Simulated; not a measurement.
**GaN (P6_3mc): V_Ga-H, q = +1**

How does the lattice of GaN (P6_3mc) respond to V_Ga-H at charge +1, and which states lie at the filling edge? The model is a cell of 72 host atoms with 1 Ga taken out and 1 H put in.

Main program and level: unnamed code; plane-wave PAW DFT, r2SCAN and HSE06; relaxation and single points of a defect supercell at fixed charge in a uniform background.

## (1) The starting structure

The cell holds 72 atoms: 35 Ga, 36 N and 1 H. Its edges and angles: a = 9.550 Å, b = 9.550 Å, c = 10.368 Å, α = 90.0°, β = 90.0°, γ = 120.0°. It derives from GaN (space group P6_3mc). Nearest the centre at fractional (0.444, 0.556, 0.500): H72 at 0.92 Å, N11 at 1.95 Å, N42 at 1.95 Å, N34 at 1.95 Å, N39 at 1.95 Å, Ga13 at 3.18 Å, Ga44 at 3.18 Å, Ga36 at 3.18 Å. The cell carries charge +1.

Coordinates:

```xyz
72
Lattice="9.5498 0.0000 0.0000 -4.7749 8.2704 0.0000 0.0000 0.0000 10.3677" Properties=species:S:1:pos:R:3 pbc="T T T"
Ga    1.5916    0.9189    2.5873
Ga    0.0000    1.8378    5.1792
N     1.5916    0.9189    4.5405
N     0.0000    1.8378    1.9486
Ga    1.5916    0.9189    7.7711
Ga    0.0000    1.8378   10.3630
N     1.5916    0.9189    9.7243
N     0.0000    1.8378    7.1324
Ga    0.0000    3.6757    2.5873
Ga   -1.5917    4.5947    5.1792
N     0.0000    3.6757    4.5405
N    -1.5917    4.5947    1.9486
Ga    0.0000    3.6757    7.7711
Ga   -1.5917    4.5947   10.3630
N     0.0000    3.6757    9.7243
N    -1.5917    4.5947    7.1324
Ga   -1.5917    6.4325    2.5873
Ga   -3.1833    7.3515    5.1792
N    -1.5917    6.4325    4.5405
N    -3.1833    7.3515    1.9486
Ga   -1.5917    6.4325    7.7711
Ga   -3.1833    7.3515   10.3630
N    -1.5917    6.4325    9.7243
N    -3.1833    7.3515    7.1324
Ga    4.7750    0.9189    2.5873
Ga    3.1832    1.8378    5.1792
N     4.7750    0.9189    4.5405
N     3.1832    1.8378    1.9486
Ga    4.7750    0.9189    7.7711
Ga    3.1832    1.8378   10.3630
N     4.7750    0.9189    9.7243
N     3.1832    1.8378    7.1324
Ga    3.1833    3.6757    2.5873
N     3.1833    3.6757    4.5405
N     1.5916    4.5947    1.9486
Ga    3.1833    3.6757    7.7711
Ga    1.5916    4.5947   10.3630
N     3.1833    3.6757    9.7243
N     1.5916    4.5947    7.1324
Ga    1.5917    6.4325    2.5873
Ga    0.0000    7.3515    5.1792
N     1.5917    6.4325    4.5405
N     0.0000    7.3515    1.9486
Ga    1.5917    6.4325    7.7711
Ga    0.0000    7.3515   10.3630
N     1.5917    6.4325    9.7243
N     0.0000    7.3515    7.1324
Ga    7.9582    0.9189    2.5873
Ga    6.3666    1.8378    5.1792
N     7.9582    0.9189    4.5405
N     6.3666    1.8378    1.9486
Ga    7.9582    0.9189    7.7711
Ga    6.3666    1.8378   10.3630
N     7.9582    0.9189    9.7243
N     6.3666    1.8378    7.1324
Ga    6.3666    3.6757    2.5873
Ga    4.7749    4.5947    5.1792
N     6.3666    3.6757    4.5405
N     4.7749    4.5947    1.9486
Ga    6.3666    3.6757    7.7711
Ga    4.7749    4.5947   10.3630
N     6.3666    3.6757    9.7243
N     4.7749    4.5947    7.1324
Ga    4.7749    6.4325    2.5873
Ga    3.1833    7.3515    5.1792
N     4.7749    6.4325    4.5405
N     3.1833    7.3515    1.9486
Ga    4.7749    6.4325    7.7711
Ga    3.1833    7.3515   10.3630
N     4.7749    6.4325    9.7243
N     3.1833    7.3515    7.1324
H     1.5917    5.4613    4.8780
```

The host's dielectric constants go in as inputs: (5.83, 5.83, 6.02) for the electrons alone, (10.10, 10.10, 11.19) with the ions, computed on the host (DFPT, PBEsol).

The cell's shortest repeat is 9.5 Å.

The run is spin-polarised, with the moment locked to 1 μB.

## (2) Relaxing the atoms, r2SCAN

Random displacements of about 0.05 Å break the site symmetry at the start, so that the relaxation can reach a distorted minimum if there is one. Forces are taken at one point at (¼, ¼, ¼). The cell holds 1 electron fewer than the neutral one, with a uniform background that keeps it neutral on the whole. The electron count is odd, so at least one spin is unpaired; this run locks the moment at 1 μB.

The input, qp1_M1.relax/input.yaml:

```yaml
crystal:
  lattice:
    - [3.18327261, 0.0, 0.0]
    - [-1.5916363, 2.75679494, 0.0]
    - [0.0, 0.0, 5.18383173]
  atoms:
    - { symbol: Ga, position: [0.666667, 0.333333, 0.499106] }
    - { symbol: Ga, position: [0.333333, 0.666667, 0.999106] }
    - { symbol: "N", position: [0.666667, 0.333333, 0.875894] }
    - { symbol: "N", position: [0.333333, 0.666667, 0.375894] }
  supercell: [3, 3, 2]
  defects:
    - { vacancy: 33 }
    - { interstitial: { symbol: H, position: [0.496837, 0.660341, 0.470503] } }
total_charge: 1
basis:
  ecutwfc: 500
  xc_grid: 2
hamiltonian:
  xc: r2scan
  pseudopotentials: { kind: paw, paw: { folder: soft_1 } }
kpoints:
  mp_grid: { grid: [1, 1, 1], shift: [0.25, 0.25, 0.25] }
magnetization:
  spin_polarized: true
  initial_magnetization: 1
  spin_locking: { lock_magnetization: hard }
scf:
  occupations: { method: fixed }
  max_iter: 100
output:
  forces: true
  charged_corrections:
    epsilon: [5.83, 5.83, 6.02]
    static_epsilon: [10.1, 10.1, 11.19]
    defect_position: [0.444444, 0.555556, 0.499553]
relax:
  f_tol: 0.02
  max_steps: 60
  random_displacement: { amplitude: 0.05, seed: 832 }
checkpoint:
  write: "../qp1_M1.relax.run"
  compress: false
  write_wavefunctions: true
  write_every: 100000
```

Launch:

```sh
dft run input.yaml --threads 32 --pin off --max-ram 84787MiB --backend cuda --events-out ev --progress --plain --runs-dir out --max-vram 78GiB
```

Numbers of over 12 decimals in the logs are rounded to 6 here.

Log:

```text
[... repeated set-up lines and file paths are left out, and long positions are rounded to six places ...]
Warning: This run holds its total moment fixed (magnetization.spin_locking.lock_magnetization: hard) and mixes its density by anderson or broyden (scf.mixing.algorithm, typed or taken by auto). [...]
Engine: dft, aarch64-unknown-linux-gnu
Pseudopotentials: kind: paw
Pseudopotential: Ga, paw, valence charge 13, recommended cutoff 500 eV (meta_gga), soft_1/Ga.paw
Pseudopotential: N, paw, valence charge 5, recommended cutoff 500 eV (meta_gga), soft_1/N.paw
Pseudopotential: H, paw, valence charge 1, recommended cutoff 500 eV (meta_gga), soft_1/H.paw
Functional definition: r2SCAN
  parameter k0 = 0.174
  parameter k1 = 0.065
  parameter a1 = 4.9479
  exchange = r2scan_x(k0 = k0, k1 = k1, a1 = a1)
  correlation = r2scan_c
[...]
Crystal: 72 atoms, lattice volume = 818.845 Å³
Basis set: ecut = 500 eV, 20899 PW (Γ), exchange–correlation on 144×144×160 points (8 copies of the dense FFT grid, shifted against one another)
Bands: 390, of which v1, the nominal top of the filled ones, is band 318 counted from 1 (317 counted from 0)
Symmetry: 1 space group operations
k-points: 1
Non-local potential: Ga, projectors of the file, l = 0: 2, l = 1: 2, l = 2: 3, l = 3: 1
Non-local potential: N, projectors of the file, l = 0: 2, l = 1: 2, l = 2: 1
Non-local potential: H, projectors of the file, l = 0: 2, l = 1: 1
PAW form: soft (Blöchl's): semilocal exchange-correlation on the pseudo side does not see the compensation charge
PAW frozen core: Ga, regenerated for the run's functional (the file was generated under x = pbe(κ = 0.804, μ = 0.219515), c = pbe(β = 0.066725))
PAW frozen core: N, regenerated for the run's functional (the file was generated under x = pbe(κ = 0.804, μ = 0.219515), c = pbe(β = 0.066725))
PAW one-centre angular grid: Ga, 590 points (default); XC on 160 Gauss nodes
PAW one-centre angular grid: N, 302 points (default); XC on 160 Gauss nodes
PAW one-centre angular grid: H, 302 points (default); XC on 160 Gauss nodes
Initial density: superposition of atomic densities (chi_scale 0.1, normalization cell, long waves kept (reshape's long-wave potential 0.25 eV rms))
Starting moments: Σ|m| = 1 μB on 72 of 72 sites
Initial wavefunctions: pseudopotential atomic-orbital guess
[...]
Functional: x = r2scan, c = r2scan; τ floored in thin density (d = 2e-4 eV/Å³)
SCF iter   1: F=—  HF=-146598.385965 eV  |Δ(HF+E_count)|=         —  Δρ=6.21e-2 (↑5.93e-2 ↓6.21e-2)  dr2=9.70e1  dr2_τ=2.49e0  dr2_m=2.17e-1  M=1.000 μB ∫|m|=1.069 μB  Hψ=2030
preconditioner: auto → Resta (q_TF=auto, 2.615 Å⁻¹)  ε∞=4.3  [insulator: Δε(μ)=0.178 eV  Ē_g=17.993 eV  n_scr=236 (ndim 8)  ℏωp=32.7 eV  f_vac=0.000  ε∞_Penn≈4.3]
spin=Collinear: Resta preconditioning applied to the charge; magnetization (m = ρ↑ − ρ↓) channel mixes plain (no charge-response kernel on spin).
SCF iter   2: F=—  HF=-146582.094305 eV  |Δ(HF+E_count)|=    1.63e1  Δρ=3.87e-2 (↑3.87e-2 ↓3.82e-2)  dr2=3.47e1  dr2_τ=1.82e-1  dr2_m=6.93e-2  M=1.000 μB ∫|m|=1.444 μB  Hψ=1482  κ⁻¹=1.0e0(r=1)
[...]
SCF iter  15: F=-146579.067057 eV  HF=-146579.067055 eV  |Δ(HF+E_count)|=   1.20e-5  Δρ=1.96e-5 (↑1.96e-5 ↓1.91e-5)  dr2=7.45e-6  dr2_τ=9.13e-8  dr2_m=9.70e-8  M=1.000 μB ∫|m|=3.087 μB  Hψ=2057
SCF 1 converged in 15 iterations: F = -146579.067057 eV  dr2 = 7.45e-6
  greatest PAW one-centre occupation: 0.994 electrons in one spin orbital (limit 2), on the Ga atom at site 8 (counted from 0), in its partial waves of l = 2
relax step   1: F+E_penalty+E_count = -146579.06705660 eV  Δ(F+E_penalty+E_count) = +0.000e0 eV  max|allowed force component| = 2.068e0 eV/Å  Δτ_max = 0.0000 Å  (15 SCF iters, dr2 threshold 1.00e-5 eV, accepted)
[...]
Starting moments: Σ|m| = 1 μB on 72 of 72 sites; this step starts from the density that it was given
[...]
iter 1 solved again at ethr=1.66e-4 eV; its pass at ethr=3.10e-3 eV (dr2=1.05e0 eV) is discarded
[...]
SCF 2 converged in 8 iterations: F = -146581.001935 eV  dr2 = 3.85e-5
[...]
SCF 3 converged in 8 iterations: F = -146581.563658 eV  dr2 = 9.35e-6
[...]
SCF 4 converged in 9 iterations: F = -146581.563526 eV  dr2 = 6.70e-7
[...]
SCF 5 converged in 11 iterations: F = -146581.563664 eV  dr2 = 3.21e-8
[...]
SCF 6 converged in 9 iterations: F = -146581.563448 eV  dr2 = 6.76e-7
[...]
SCF 7 converged in 10 iterations: F = -146581.577865 eV  dr2 = 5.87e-8
[...]
SCF 8 converged in 7 iterations: F = -146581.577941 eV  dr2 = 1.70e-8
[...]
iter 1 solved again at ethr=2.82e-12 eV; its pass at ethr=3.10e-3 eV (dr2=1.79e-8 eV) is discarded
SCF iter   1: F=—  HF=-146581.577941 eV  |Δ(HF+E_count)|=         —  Δρ=7.61e-7 (↑7.45e-7 ↓7.61e-7)  dr2=1.70e-8  dr2_τ=1.35e-10  dr2_m=2.28e-10  M=1.000 μB ∫|m|=3.218 μB  Hψ=2803
[...]
SCF iter   2: F=-146581.577941 eV  HF=-146581.577941 eV  |Δ(HF+E_count)|=   2.62e-9  Δρ=5.26e-7 (↑5.26e-7 ↓5.26e-7)  dr2=9.40e-9  dr2_τ=4.30e-11  dr2_m=1.03e-11  M=1.000 μB ∫|m|=3.218 μB  Hψ=1423
SCF 9 converged in 2 iterations: F = -146581.577941 eV  dr2 = 9.40e-9
[...]
NSCF: frozen V_eff on 1 k-points
the band table was solved once a step of the walk had ended and its energy, with any forces and stress, was formed, with the checks that follow a solve (2808 applications of the Hamiltonian). They found nothing against the state; [...]
SCF converged after 2 iterations
Stability not checked: this state was not tested for a lower state beside it, because the mixer in use, unlike msr1, does not test its closes by its own steps (another_mixer; see scf.mixing.algorithm and scf.lower_state_search)
Magnetization: 1.0000 μB (318.0000 up, 317.0000 down)
Absolute magnetization: 3.2272 μB (∫|ρ↑−ρ↓|, with the PAW one-centre terms)
Spin contamination: 0.9613 ħ² per cell (⟨S²⟩ above its minimum at these occupations)
Per-site moments (μB) at R_I (Å): [(0.000150853, 0.800720), (0.000528183, 0.795882), (0.00159941, 0.795805), [... 6 left out ...]
Free energy (F): -146581.577941 eV
Harris-Foulkes:  -146581.577941 eV  (|F-HF|=1.40e-9)
Internal energy: -146581.577941 eV  (E = F + TS)
E sigma→0 (E₀):  -146581.577941 eV
Fermi energy:    8.841122 (↑ 8.812345, ↓ 8.841122) eV
--- Per-component energies (eV) ---
  E_band       = -701.687005
  E_kinetic    = 8541.175526
  E_local      = -51737.940289  (includes V_loc(G=0)·N_el)
  E_nonlocal   = -1818.025527
  E_hartree    = 32433.961644
  E_xc         = -4111.262304
  E_vxc        = -4979.976061  (∫ρ·V_xc dr)
  E_paw        = -75079.958473  (= ΣΔE_a)
  E_vpaw       = -15846.734228  (= ΣTr[D̂ρ^β])
  E_aug_tail   = 0.000717  (compensation charges beyond the density's cutoff)
  E_vtau       = 271.889572  (kinetic-family band-sum trace: ∫τ·v_τ [+ j·A + Jᵃ·Aᵃ] dr)
  E_ewald      = -54785.607616
  E_core_change = -23.921620  (= ΣΔE_core)
  E_smearing   = -0.000000  (= −TS)
  E_closure    = -0.000000  (closes the sum)
  E_deformation_potential = 17.762424  (in the stress; not in F)
  Σ components = -146581.577941   (vs F -146581.577941, Δ=0.00e0)
--- Forces (eV/Å), atoms counted from 1 ---
  atom   1  Ga    -0.00038041     0.00076052     0.00158872
  atom   2  Ga     0.00179261     0.00064695     0.00107737
  [... 4 atoms left out ...]
  [... 66 more lines of this table ...]
  max |Σ_I F_I| component: 8.23e-3 eV/Å
--- Charged-cell corrections in eV (Makov–Payne, q = +1.000 e, ε = [10.100, 10.100, 11.190]) ---
  F (periodic)     = -146581.577941  (uncorrected; the corrections below are reported, never added to it)
  E_corr1          = +0.209877  (monopole, q²α_M/2ε̄L, of the cell on which ε is isotropic)
  F Makov-Payne    = -146581.368064  (F + E_corr1; no measured alignment; for a localised charge, not one spread in a band: unchecked)
  no potential alignment in this run, which stands beside a crystal: run the host's input off dft write-host-input, and read the two finished runs by dft place-levels (neither reads a slab, a wire or a sheet, whose cell leaves a vacuum)
--- Band table (eV) ---
  k-point 0 ↑: bands = ["-7.5920", "-7.3991", "-7.2658", "-7.1886", "-7.0905", "-7.0215", "-6.9566", "-6.8909", "-6.8341", "-6.7852", [... rest cut ...]
  k-point 0 ↓: bands = ["-7.5828", "-7.3450", "-7.2552", "-7.1152", "-7.0813", "-6.9897", "-6.9063", "-6.8671", "-6.7907", "-6.7505", [... rest cut ...]
--- Relaxed structure (8 steps of the walk, 6 accepted, 0 SCFs on fresh bases) ---
  F+E_penalty+E_count = -146581.57794079 eV   max|allowed force component| = 6.301e-3 eV/Å
  atoms:
    - { symbol: Ga, position: [0.222314, 0.110600, 0.248452] }
    - { symbol: Ga, position: [0.108034, 0.216351, 0.500920] }
    [... 4 atoms left out ...]
  [... 66 more lines of this table ...]
```

Elapsed: 12 s, on 1 × NVIDIA GB200 with 32 threads of Arm Neoverse V2, shared host; peak memory 2.4 GiB.

Relaxation path:

```tsv
step	energy less that of the first step (eV)	largest force component (eV/Å)
1	0.0000	2.0676
2	-1.9349	0.9095
3	-2.4966	0.1867
4	-2.4965	0.6464
5	-2.4966	0.1868
6	-2.4964	0.6464
7	-2.5108	0.0270
8	-2.5109	0.0063
```

Relaxation steps 4, 6 were tried and not accepted.

The atoms that moved most (Å, from the sites as typed, ahead of the random displacement, the mean shift of all atoms taken out):

```tsv
atom	dx	dy	dz	length
N11	-0.197	-0.110	-0.078	0.239
N39	0.005	0.001	0.234	0.234
N34	0.185	-0.104	-0.074	0.225
H72	-0.011	0.053	-0.036	0.065
N42	-0.005	0.051	-0.023	0.056
Ga10	-0.025	0.043	0.027	0.056
Ga9	0.005	-0.002	-0.052	0.052
Ga44	0.003	0.050	0.013	0.052
```

The largest force component ends at 0.0063 eV/Å, within the tolerance of 0.02 eV/Å. The energy fell by 2.51 eV, counted from the randomly displaced start.

Neighbours of the ideal centre at the end:

```tsv
atom	distance (Å)
H72	0.978
N42	2.000
N34	2.174
N39	2.184
N11	2.186
Ga65	3.193
Ga41	3.199
Ga13	3.202
Ga40	3.205
Ga10	3.208
Ga57	3.208
Ga36	3.210
Ga26	3.213
Ga44	3.213
Ga9	3.221
Ga33	3.224
```

Neighbours of the added atoms: H72: N42 1.02, Ga40 2.46, Ga41 2.47 Å.

## (3) Single point on the relaxed structure

Defect states can disperse in a cell of this size, so the energy is taken again at a 2×2×2 shifted mesh, on the relaxed structure. This run also reports how far each state near the gap is spread, and the spin density at the nuclei.

The sampling is now a 2×2×2 shifted mesh.

The input, qp1_M1.semi/input.yaml:

```yaml
crystal:
  checkpoint: "../qp1_M1.relax.run"
  host: checkpoint
total_charge: 1
basis:
  ecutwfc: 500
  xc_grid: 2
hamiltonian:
  xc: r2scan
  pseudopotentials: { kind: paw, paw: { folder: soft_1 } }
kpoints:
  mp_grid: { grid: [2, 2, 2], shift: [0.5, 0.5, 0.5] }
magnetization:
  spin_polarized: true
  initial_magnetization: 1
  spin_locking: { lock_magnetization: hard }
scf:
  occupations: { method: fixed }
  max_iter: 100
output:
  forces: true
  charged_corrections:
    epsilon: [5.83, 5.83, 6.02]
    static_epsilon: [10.1, 10.1, 11.19]
    defect_position: [0.444444, 0.555556, 0.499553]
  eigenvalues: true
  eigenstates: { localisation: true }
  efg: {}
checkpoint:
  read: "../qp1_M1.relax.run"
  write: "../qp1_M1.semi.run"
  compress: false
  write_wavefunctions: false
  write_every: 100000
```

Log:

```text
[...]
crystal.checkpoint: the structure is that of <dir>, a `relax` run, at its step 8: its result, under r2scan at a charge of 1 e; 72 atoms read, 0 with a starting moment; crystal.structure_sha256 for this input is
[...]
device memory: the entry about to start is reckoned to put 25.0 GiB on a device that reports 172.3 GiB free (of which the cap on the GPU budget leaves the run 78.0 GiB)
GPU FFT provider: cuFFT
GPU libraries: cuBLAS 13.8.1, cuFFT 12.4.0, cuSOLVER 12.3.2
GPU matrix products: emulated (plane waves: as basis.precision tells), large ones in fixed point in workspaces of 1.00 GiB
Crystal: 72 atoms, lattice volume = 818.845 Å³
Basis set: ecut = 500 eV, 20899 PW (Γ), exchange–correlation on 144×144×160 points (8 copies of the dense FFT grid, shifted against one another)
Bands: 390, of which v1, the nominal top of the filled ones, is band 318 counted from 1 (317 counted from 0)
Symmetry: 1 space group operations
[...]
k-points: 4 of 8 (time reversal used)
[...]
Stability of the state it starts from, as read at its close in the collinear treatment: not read, because the mixer in use, unlike msr1, does not test its closes by its own steps (another_mixer); its run was given moments
[...]
GPU buffer pool allocated for 414720 grid points (all kernels)
GPU transforms: local potential: pruned to the plane-wave sphere, on 72×72×75; band sums: pruned to the plane-wave sphere, on 72×72×80
[...]
SCF iter   9: F=-146580.105833 eV  HF=-146580.105833 eV  |Δ(HF+E_count)|=   2.05e-7  Δρ=2.53e-6 (↑2.53e-6 ↓2.49e-6)  dr2=9.50e-8  dr2_τ=1.15e-9  dr2_m=2.04e-9  M=1.000 μB ∫|m|=3.221 μB  Hψ=15256
SCF 1 converged in 9 iterations: F = -146580.105833 eV  dr2 = 9.50e-8
[...]
this state was not tested for a lower state beside it, because the mixer in use, unlike msr1, does not test its closes by its own steps (another_mixer; see scf.mixing.algorithm and scf.lower_state_search)
SCF converged after 9 iterations
Magnetization: 1.0000 μB (318.0000 up, 317.0000 down)
Absolute magnetization: 3.2297 μB (∫|ρ↑−ρ↓|, with the PAW one-centre terms)
[...]
Per-site moments (μB) at R_I (Å): [(0.000112353, 0.800720), (0.000725158, 0.795882), (0.0017896, 0.795805), [... 6 left out ...]
Free energy (F): -146580.105833 eV
[...]
Internal energy: -146580.105833 eV  (E = F + TS)
E sigma→0 (E₀):  -146580.105833 eV
Fermi energy:    9.041976 (↑ 9.041976, ↓ 9.038250) eV
[...]
--- Forces (eV/Å), atoms counted from 1 ---
  atom   1  Ga    -0.00992691    -0.00015051     0.00571050
  atom   2  Ga     0.07546580     0.04434880     0.02698567
  [... 4 atoms left out ...]
  [... 66 more lines of this table ...]
  max |Σ_I F_I| component: 9.19e-3 eV/Å
--- PAW observables at the nuclei: V_zz in 10²¹ V/m², potentials from the cell's mean, atoms counted from 1 ---
  [...]
F Makov-Payne    = n/a  (the rows are of the electrons' constant alone; dft place-levels tells what screens the charge)
[...]
--- Band table (eV; the first three rows and the last of 8) ---
[...]
```

Wall time 9 s (1 × NVIDIA GB200 with 32 threads); peak memory 2.5 GiB; 2 min of CPU time.

Under r2SCAN at a 2×2×2 shifted mesh the largest force component on this structure is 0.07 eV/Å.

States next to the filling edge at the first k-point, on the run's own zero (eigenstates.tsv). The participation number counts the atoms that a state is spread over, of 72; bands count from 0.

```tsv
spin	band	energy (eV)	occupation	participation	largest share on	share
down	311	8.476	1.00	42.2	N4	0.05
down	312	8.534	1.00	41.3	N62	0.05
down	313	8.556	1.00	43.0	N31	0.05
down	314	8.608	1.00	40.4	N12	0.04
down	315	8.795	1.00	43.4	N50	0.04
down	316	8.864	1.00	43.4	N70	0.04
down	317	9.743	0.00	5.0	N11	0.35
down	318	10.181	0.00	4.0	N39	0.38
down	319	13.129	0.00	68.8	N24	0.02
down	320	13.873	0.00	61.1	N32	0.03
down	321	13.928	0.00	60.1	N35	0.04
up	312	8.487	1.00	38.1	N67	0.05
up	313	8.522	1.00	40.1	N38	0.06
up	314	8.558	1.00	45.6	N15	0.05
up	315	8.599	1.00	37.8	N28	0.04
up	316	8.796	1.00	44.7	N7	0.03
up	317	8.836	1.00	41.7	N70	0.04
up	318	9.974	0.00	2.3	N34	0.65
up	319	13.091	0.00	68.9	N24	0.02
up	320	13.875	0.00	64.3	N19	0.02
up	321	13.906	0.00	63.9	N35	0.03
up	322	14.201	0.00	62.9	Ga52	0.03
```

Under r2SCAN at the first k-point of a 2×2×2 shifted mesh, the highest filled state is spin down, spread over 43 of 72 atoms, and the lowest empty one, 0.88 eV above it, is spin down, spread over 5 of 72 atoms.

The largest moments in the atoms' spheres: N39 0.60, N11 0.60, N34 -0.59, N38 0.04, N15 0.04, N46 0.04 μB.

[end of part 1 of 2]

[Logs are printed without paths, hosts, clocks, repeated set-up lines and the standing remarks that a program may print on its own settings, such as how far it seeks lower states.]

[Hosts, paths, dates, database ids (printed as entryN), source tags and the programs' standing remarks are cut or masked in the printed files.]

[A defect's name tells the site on which it was built; relaxed atoms can leave that site.]

[For some hosts the program warned that the k-mesh of the response run may be too coarse for force constants and the static dielectric constant; such warnings are not shown here.]
